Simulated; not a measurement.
## TiSi2 (Cmcm): pressure against volume, fitted and tested on a withheld row

System: TiSi2 (Cmcm), 4 Si and 2 Ti in the cell. From the study “Phonons of TiSi2 (Cmcm) against volume”.

Method: DFT PBEsol, scalar-relativistic, plane waves, PAW; PAW set soft_1. Settings shared by all rows: cutoff 420 eV. The PAW files were made for PBE; the program adapts parts of them to the functional of the run, but their partial waves stay those of PBE, an approximation that was not tested in this session. Only the zone centre was solved, so an instability at another wavevector cannot show here.

Each row is one cell with its response, relaxed at fixed volume as far as symmetry leaves anything free; energies are extrapolated to zero smearing, and E0 is that at rest; shape and atoms are relaxed in each cell where symmetry leaves them free; all runs use 12×12×12 k points and Methfessel-Paxton smearing of 0.2 eV.

Computed values, one withheld:

| volume (Å³/atom) | pressure (GPa) |
| --- | --- |
| 12.515 | 18.18 |
| 12.793 | 13.72 |
| 13.071 | ? |
| 13.349 | 6.13 |
| 13.628 | 2.90 |
| 13.767 | 1.41 |
| 13.906 | 0.00 |
| 14.184 | -2.61 |
| 14.462 | -4.95 |
| 14.74 | -7.06 |

Q: What pressure should the row at volume = 13.071 Å³/atom hold? Fit a suitable law to the other rows.

**Law.** The bulk modulus is B = −dP/d ln V, and it changes with volume, so the pressure is fitted as a parabola in u = ln(V/13.767). In symbols, P = c0 + c1 u + c2 u², with pressure in GPa.

**Fit.** Least squares on 9 rows gives c0 = 1.399, c1 = -145.072 and c2 = 319.574.

| volume (Å³/atom) | u | computed | fit | computed − fit |
| --- | --- | --- | --- | --- |
| 12.515 | -0.095346 | 18.18 | 18.136 | 0.044 |
| 12.793 | -0.073376 | 13.72 | 13.764 | -0.044 |
| 13.349 | -0.030833 | 6.13 | 6.176 | -0.046 |
| 13.628 | -0.010148 | 2.90 | 2.904 | -0.004 |
| 13.767 | 0 | 1.41 | 1.399 | 0.011 |
| 13.906 | 0.010046 | 0.00 | -0.026 | 0.026 |
| 14.184 | 0.02984 | -2.61 | -2.645 | 0.035 |
| 14.462 | 0.04925 | -4.95 | -4.971 | 0.021 |
| 14.74 | 0.06829 | -7.06 | -7.018 | -0.042 |

At V = 13.767, where u = 0, the slope gives B = −dP/d ln V = 145 GPa. The fit crosses zero pressure at u = 0.00986, V = 13.9 Å³/atom.

**Prediction.** At volume = 13.071 Å³/atom, u = -0.051878, so the law predicts 9.785 GPa. The computed value is 9.72 GPa, 0.065 below the prediction (0.7 % of it). The row lies between fitted rows, so this is an interpolation. The miss is 1.9 times the rms residual of the fit, 0.034.

Wall times in the study that this comes from, which may hold more runs than are used here (PBEsol, TiSi2, 6 atoms, cutoff 420 eV), all on 8 threads of Arm Neoverse V2, shared host:

| run | k-mesh | runs | wall time |
| --- | --- | --- | --- |
| cell relaxation | 10×10×10 | 1 | 17 s |
| cell relaxation | 12×12×12 | 10 | 18 to 34 s each |
| DFPT phonons | 12×12×12 | 10 | 77 to 93 s each |

[Hosts, paths, dates, database ids (printed as entryN), source tags and the programs' standing remarks are cut or masked in the printed files.]
